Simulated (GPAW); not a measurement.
# Magnetic state of YSi2Ir2 from several starts, part 2 of 2

Does YSi2Ir2 prefer parallel or opposed moments, or none?

GPAW 26.7.0; PBE; plane waves with GPAW's PAW setups, scalar-relativistic.

So far. Step 2 (Order 1, typed as ferro ++): After 13 cycles the seed has died away: no moment is left.

The database entry behind the starting cell differs from later determinations by our own check (c about 0.9 % long), so it need not match the best structure at ambient conditions.

## (3) Order 2, typed as antiferro q=(0,0,1/2) +--+

An opposed order shows whether the pairs that it reverses prefer unlike signs.

The cell is doubled to 10 atoms to hold this order. Its mesh is chosen so that both cells sample the same points.

order2.py reads:

```python
import json
import numpy as np
from ase import Atoms
from ase.parallel import paropen, parprint
from gpaw import GPAW

atoms = Atoms(['Y', 'Y', 'Si', 'Si', 'Si', 'Si', 'Ir', 'Ir', 'Ir', 'Ir'],
    cell=[[-2.025, 2.025, 4.9525],
         [2.025, -2.025, 4.9525],
         [4.05, 4.05, -9.905]],
    scaled_positions=[[0.0, 0.0, 0.0],
         [0.0, 0.0, 0.5],
         [0.375, 0.375, 0.0],
         [0.375, 0.375, 0.5],
         [0.625, 0.625, 0.0],
         [0.625, 0.625, 0.5],
         [0.75, 0.25, 0.25],
         [0.75, 0.25, 0.75],
         [0.25, 0.75, 0.25],
         [0.25, 0.75, 0.75]],
    pbc=True,
    magmoms=[0.0, 0.0, 0.0, 0.0, 0.0, 0.0, 1.0, -1.0, -1.0, 1.0])
atoms.calc = GPAW(mode={'name': 'pw', 'ecut': 550},
    xc='PBE',
    kpts={'size': (10, 10, 5), 'gamma': True},
    occupations={'name': 'fermi-dirac', 'width': 0.05},
    convergence={'density': 1e-05, 'energy': 1e-05},
    maxiter=200,
    symmetry={'tolerance': 1e-4},
    txt='order2.txt')
e = atoms.get_potential_energy(force_consistent=True)
res = {'free_energy': e, 'energy_sigma0': atoms.get_potential_energy(), 'fermi_energy': atoms.calc.get_fermi_level()}
res['moments'] = atoms.get_magnetic_moments().tolist()
res['total'] = atoms.get_magnetic_moment()
parprint('site moments (muB):', np.round(res['moments'], 3))
parprint(f"total moment: {res['total']:.3f} muB")
parprint(f'free energy: {e:.6f} eV')
atoms.calc.write('order2.gpw')
with paropen('results.json', 'w') as f:
    json.dump(res, f)
```

Run with:

```
$ OMP_NUM_THREADS=1 mpirun -n 4 gpaw python order2.py > order2.log
```

Log:

```text
site moments (muB): [ 0. -0. -0.  0. -0.  0. -0.  0.  0. -0.]
total moment: 0.000 muB
free energy: -79.091513 eV

--- order2.txt ---
Input parameters:
  mode=PW(ecut=550),
  convergence={'density': 1e-05, 'energy': 1e-05},
  kpts=MonkhorstPack(size=(10, 10, 5), gamma=True),
  maxiter=200,
  occupations=Occupations(name='fermi-dirac', width=0.05),
  symmetry=Symmetry(tolerance=0.0001),
  xc=XC(name='PBE')

Diagonalizing LCAO Hamiltonian
Converting LCAO to pw mode

       Si

       Si
        Ir
            IrSi

       Y      Si
               Ir
                   Ir

              Y

Atoms  # Å, Bohr magnetons
|   | symbol |         x |         y |         z |    initial magnetic moments |
|---|--------|-----------|-----------|-----------|-----------------------------|
| 0 |      Y |  0.000000 |  0.000000 |  0.000000 | ( 0.0000,  0.0000,  0.0000) |
| 1 |      Y |  2.025000 |  2.025000 | -4.952500 | ( 0.0000,  0.0000,  0.0000) |
| 2 |     Si |  0.000000 | -0.000000 |  3.714375 | ( 0.0000,  0.0000,  0.0000) |
| 3 |     Si |  2.025000 |  2.025000 | -1.238125 | ( 0.0000,  0.0000,  0.0000) |
| 4 |     Si | -0.000000 |  0.000000 |  6.190625 | ( 0.0000,  0.0000,  0.0000) |
| 5 |     Si |  2.025000 |  2.025000 |  1.238125 | ( 0.0000,  0.0000,  0.0000) |
| 6 |     Ir |  0.000000 |  2.025000 |  2.476250 | ( 0.0000,  0.0000,  1.0000) |
| 7 |     Ir |  2.025000 |  4.050000 | -2.476250 | ( 0.0000,  0.0000, -1.0000) |
| 8 |     Ir |  2.025000 |  0.000000 |  2.476250 | ( 0.0000,  0.0000, -1.0000) |
| 9 |     Ir |  4.050000 |  2.025000 | -2.476250 | ( 0.0000,  0.0000,  1.0000) |

Unit cell  # Å
| periodic |         x |         y |         z |   lengths |     angles |
|----------|-----------|-----------|-----------|-----------|------------|
|      yes | -2.025000 |  2.025000 |  4.952500 |  5.720883 | 138.539789 |
|      yes |  2.025000 | -2.025000 |  4.952500 |  5.720883 | 138.539789 |
|      yes |  4.050000 |  4.050000 | -9.905000 | 11.441767 |  60.077285 |

Number of symmetries: 2

BZ-sampling:
  Number of BZ points: 500
  Number of IBZ points: 252

  Monkhorst-Pack size: [10, 10, 5]
  Monkhorst-Pack shift: [0.05, 0.05, 0.0]

Plane wave coefficients: 4792
Cutoff: 550.0 eV

Spin-components: 2 (collinear spins)
Bands:           63
Projectors:      56
Spin-degeneracy: 1
Datatype:        complex128

Parallelization:
  kpt:    4
  domain: 1
  band:   1

Density:
  Valence electrons: 98.0
  Components: 2
  Grid points: [32 32 63]
  Charge: 0.0  # |e|

Potential:
  Grid points: [32 32 63]

[... setups left out ...]
Reference energy: -2153667.542209  # eV

eigensolver:
  PPCG
  Converge bands: occupied
  niter=2

density mixing:
  MSR1-Mixer
  Pratt-step length: 0.05
  Maximum mixing coefficient: 0.75
  Old densities: 10
  SVD Regularization: 0.005
  Good broyden scale: 1.0
  Trust region scale: 1.0
  Backstep threshold: 4.0
  History deletion threshold: 6.0
  Fourier metric: weight=20.0, sigma=0.015

occupation numbers:
  Fermi-Dirac:
    width: 0.0500  # eV

poisson solver:
  ecut: 4400.0  # eV

xc functional:
  name: PBE with 2 nearest neighbor stencil

convergence criteria:
- Maximum integral of absolute [dens]ity change: 1e-05 electrons / valence electron
- Maximum [total energy] change in last 3 cyles: 1e-05 eV / valence electron
- Maximum integral of absolute [eigenst]ate change: 4e-08 eV^2 / valence electron
maximum number of iterations: 200

SCF iterations
|iter     |      energy | eigst |  dens |  magmom |
|---------|-------------|-------|-------|---------|
|iter:   1|       0s |  -78.905408 | +0.50 |       |  +0.0000|
|iter:   2|     102s |  -78.998831 | -1.40 | -1.08 |  +0.0000|
|iter:   3|     204s |  -79.807980 | -0.86 | -1.11 |  +0.0000|
|iter:   4|     307s |  -79.417392 | -0.74 | -1.38 |  +0.0000|
|iter:   5|     409s |  -79.039675 | -1.35 | -1.42 |  +0.0000|
|iter:   6|     510s |  -79.077589 | -2.58 | -1.85 |  +0.0000|
|iter:   7|     612s |  -79.076957 | -3.44 | -2.44 |  +0.0000|
|iter:   8|     712s |  -79.077276c| -4.34 | -2.96 |  +0.0000|
|iter:   9|     811s |  -79.077306c| -5.20 | -3.35 |  +0.0000|
|iter:  10|     912s |  -79.077310c| -6.12 | -4.07 |  +0.0000|
|iter:  11|    1013s |  -79.077309c| -6.87 | -4.36 |  +0.0000|
|iter:  12|    1115s |  -79.077310c| -7.72c| -4.64 |  +0.0000|
|iter:  13|    1162s |  -79.077310c| -8.10c| -4.97 |  +0.0000|
|iter:  14|    1208s |  -79.077310c| -8.41c| -5.32c|  +0.0000|

Converged in 14 steps
Energy contributions relative to reference atoms: (reference = -2153667.542209)

Energy contributions:
  Kinetic:          78.955393
  Coulomb:         -67.454590
  Zero:             -1.309421
  External:          0.000000
  Xc:              -89.254487
  Entropy:          -0.028407
  Spinorbit:         0.000000
  ----------------------------
  Free energy:     -79.091513
  Extrapolated:    -79.077310

dipole moment: (-32.654349, -32.654349, 5.898579)  # |e|*Ang

Total magnetic moment: (0.000000, 0.000000, 0.000000)

Local magnetic moments
|        x |        y |         z |
|----------|----------|-----------|
| 0.000000 | 0.000000 |  0.000000 |  # Y    0
| 0.000000 | 0.000000 | -0.000000 |  # Y    1
| 0.000000 | 0.000000 | -0.000000 |  # Si   2
| 0.000000 | 0.000000 |  0.000000 |  # Si   3
| 0.000000 | 0.000000 | -0.000000 |  # Si   4
| 0.000000 | 0.000000 |  0.000000 |  # Si   5
| 0.000000 | 0.000000 | -0.000003 |  # Ir   6
| 0.000000 | 0.000000 |  0.000003 |  # Ir   7
| 0.000000 | 0.000000 |  0.000003 |  # Ir   8
| 0.000000 | 0.000000 | -0.000003 |  # Ir   9

Fermi level: 11.238
Eigenvalues  # (at kpt = [0.000, 0.000, 0.000])
| band index |      eig [eV] | occ [0-1] |      eig [eV] | occ [0-1] |
|------------|---------------|-----------|---------------|-----------|
|          0 |       -38.515 |     1.000 |       -38.515 |     1.000 |
|        ... |               |           |               |           |
|         42 |         9.266 |     1.000 |         9.266 |     1.000 |
|         43 |         9.287 |     1.000 |         9.287 |     1.000 |
|         44 |         9.358 |     1.000 |         9.358 |     1.000 |
|         45 |         9.579 |     1.000 |         9.579 |     1.000 |
|         46 |         9.956 |     1.000 |         9.956 |     1.000 |
|         47 |         9.985 |     1.000 |         9.985 |     1.000 |
|         48 |         9.985 |     1.000 |         9.985 |     1.000 |
|         49 |        10.567 |     1.000 |        10.567 |     1.000 |
|         50 |        11.752 |     0.000 |        11.752 |     0.000 |
|         51 |        12.114 |     0.000 |        12.114 |     0.000 |
|         52 |        12.298 |     0.000 |        12.298 |     0.000 |
|         53 |        13.694 |     0.000 |        13.694 |     0.000 |
|         54 |        13.694 |     0.000 |        13.694 |     0.000 |
|         55 |        13.883 |     0.000 |        13.883 |     0.000 |
|         56 |        14.514 |     0.000 |        14.514 |     0.000 |
|         57 |        14.838 |     0.000 |        14.838 |     0.000 |
|        ... |               |           |               |           |
|         62 |        15.754 |     0.000 |        15.754 |     0.000 |

No gap
No difference between direct/indirect transitions
```

It took 24 min on 4 MPI ranks of Arm Neoverse V1, shared host; peak memory 4.2 GiB; 1.6 h of CPU time.

The spin moment in the augmentation sphere vanishes on all atoms.

Numbers from this step:

- final state: non-magnetic

It ends in the same state without moments as the first start; the 0.017 meV between them is numerical noise.

## (4) Order 3, typed as no spin polarisation

A run without seeds gives the energy of the state without moments.

nospin.py reads:

```python
import json
import numpy as np
from ase import Atoms
from ase.parallel import paropen, parprint
from gpaw import GPAW

atoms = Atoms(['Y', 'Si', 'Si', 'Ir', 'Ir'],
    cell=[[-2.025, 2.025, 4.9525],
         [2.025, -2.025, 4.9525],
         [2.025, 2.025, -4.9525]],
    scaled_positions=[[0.0, 0.0, 0.0],
         [0.375, 0.375, 0.0],
         [0.625, 0.625, 0.0],
         [0.75, 0.25, 0.5],
         [0.25, 0.75, 0.5]],
    pbc=True)
atoms.calc = GPAW(mode={'name': 'pw', 'ecut': 550},
    xc='PBE',
    kpts={'size': (10, 10, 10), 'gamma': True},
    occupations={'name': 'fermi-dirac', 'width': 0.05},
    convergence={'density': 1e-05, 'energy': 1e-05},
    maxiter=200,
    symmetry={'tolerance': 1e-4},
    txt='nospin.txt')
e = atoms.get_potential_energy(force_consistent=True)
res = {'free_energy': e, 'energy_sigma0': atoms.get_potential_energy(), 'fermi_energy': atoms.calc.get_fermi_level()}
parprint(f'free energy: {e:.6f} eV')
atoms.calc.write('nospin.gpw')
with paropen('results.json', 'w') as f:
    json.dump(res, f)
```

Run with:

```
$ OMP_NUM_THREADS=1 mpirun -n 4 gpaw python nospin.py > nospin.log
```

Log:

```text
free energy: -39.545790 eV

--- nospin.txt ---
Input parameters:
  mode=PW(ecut=550),
  convergence={'density': 1e-05, 'energy': 1e-05},
  kpts=MonkhorstPack(size=(10, 10, 10), gamma=True),
  maxiter=200,
  occupations=Occupations(name='fermi-dirac', width=0.05),
  symmetry=Symmetry(tolerance=0.0001),
  xc=XC(name='PBE')

Diagonalizing LCAO Hamiltonian
Converting LCAO to pw mode

       Si

       Si
         Ir
[...]
|          0 |       -38.485 |     2.000 |
|        ... |               |           |
|         17 |         8.271 |     2.000 |
|         18 |         8.271 |     2.000 |
|         19 |         8.708 |     2.000 |
|         20 |         9.139 |     2.000 |
[...]
|         30 |        15.420 |     0.000 |
|         31 |        15.620 |     0.000 |
|         32 |        16.758 |     0.000 |
|         33 |        16.758 |     0.000 |

No gap
No difference between direct/indirect transitions

[key lines of the parts left out:]
Free energy:     -39.545790
Converged in 11 steps
dipole moment: (-16.327172, -16.327172, 2.949284)  # |e|*Ang
Fermi level: 11.238
```

Wall time 58 s (4 MPI ranks); peak memory 1.1 GiB; 3.8 min of CPU time.

Numbers from this step:

```
final state : non-magnetic (no spin polarisation)
```

It ends in the same state without moments as the first start; the 1.3e-6 meV between them is numerical noise.

## (5) The states side by side

These are free energies at a smearing of 0.05 eV, so its entropy term is in the differences. They are divided by the number of seeded atoms, so that cells of unlike size compare. Wavevectors q in the names are fractions of the reciprocal vectors of the first run's cell.

Orders:

| start | final state | typed order kept | energy over the lowest (meV a seeded atom) | largest site moment (μB) | net moment (μB a primitive cell) | mesh matched | CPU time (s) |
| --- | --- | --- | --- | --- | --- | --- | --- |
| ferro ++ | non-magnetic | no | 0 | 0 | 6.10e-5 | yes | 514 |
| antiferro q=(0,0,1/2) +--+ | non-magnetic | no | 0.0169 | 0 | 0 | yes | 5733 |
| no spin polarisation | non-magnetic | - | 0 | 0 | 0 | yes | 229.7 |

## (6) Outcome

* lowest state found: non-magnetic (typed ferro ++)
* largest site moment: 0 μB

What this shows: The lowest state carries no moment above 0.15 μB, and no start kept one. This is the lowest of 3 finished starts, no proof of the ground state.

[Logs and program files are shortened in this print: banners, set-up blocks, solver, clock and traceback lines can be left out without a mark of their own.]

[Logs are printed without paths, hosts, clocks, repeated set-up lines and the standing remarks that a program may print on its own settings, such as how far it seeks lower states.]

[Hosts, paths, dates, database ids (printed as entryN), source tags and the programs' standing remarks are cut or masked in the printed files.]

[Where a cell is said to come from a database of computed structures, the database is the Materials Project.]
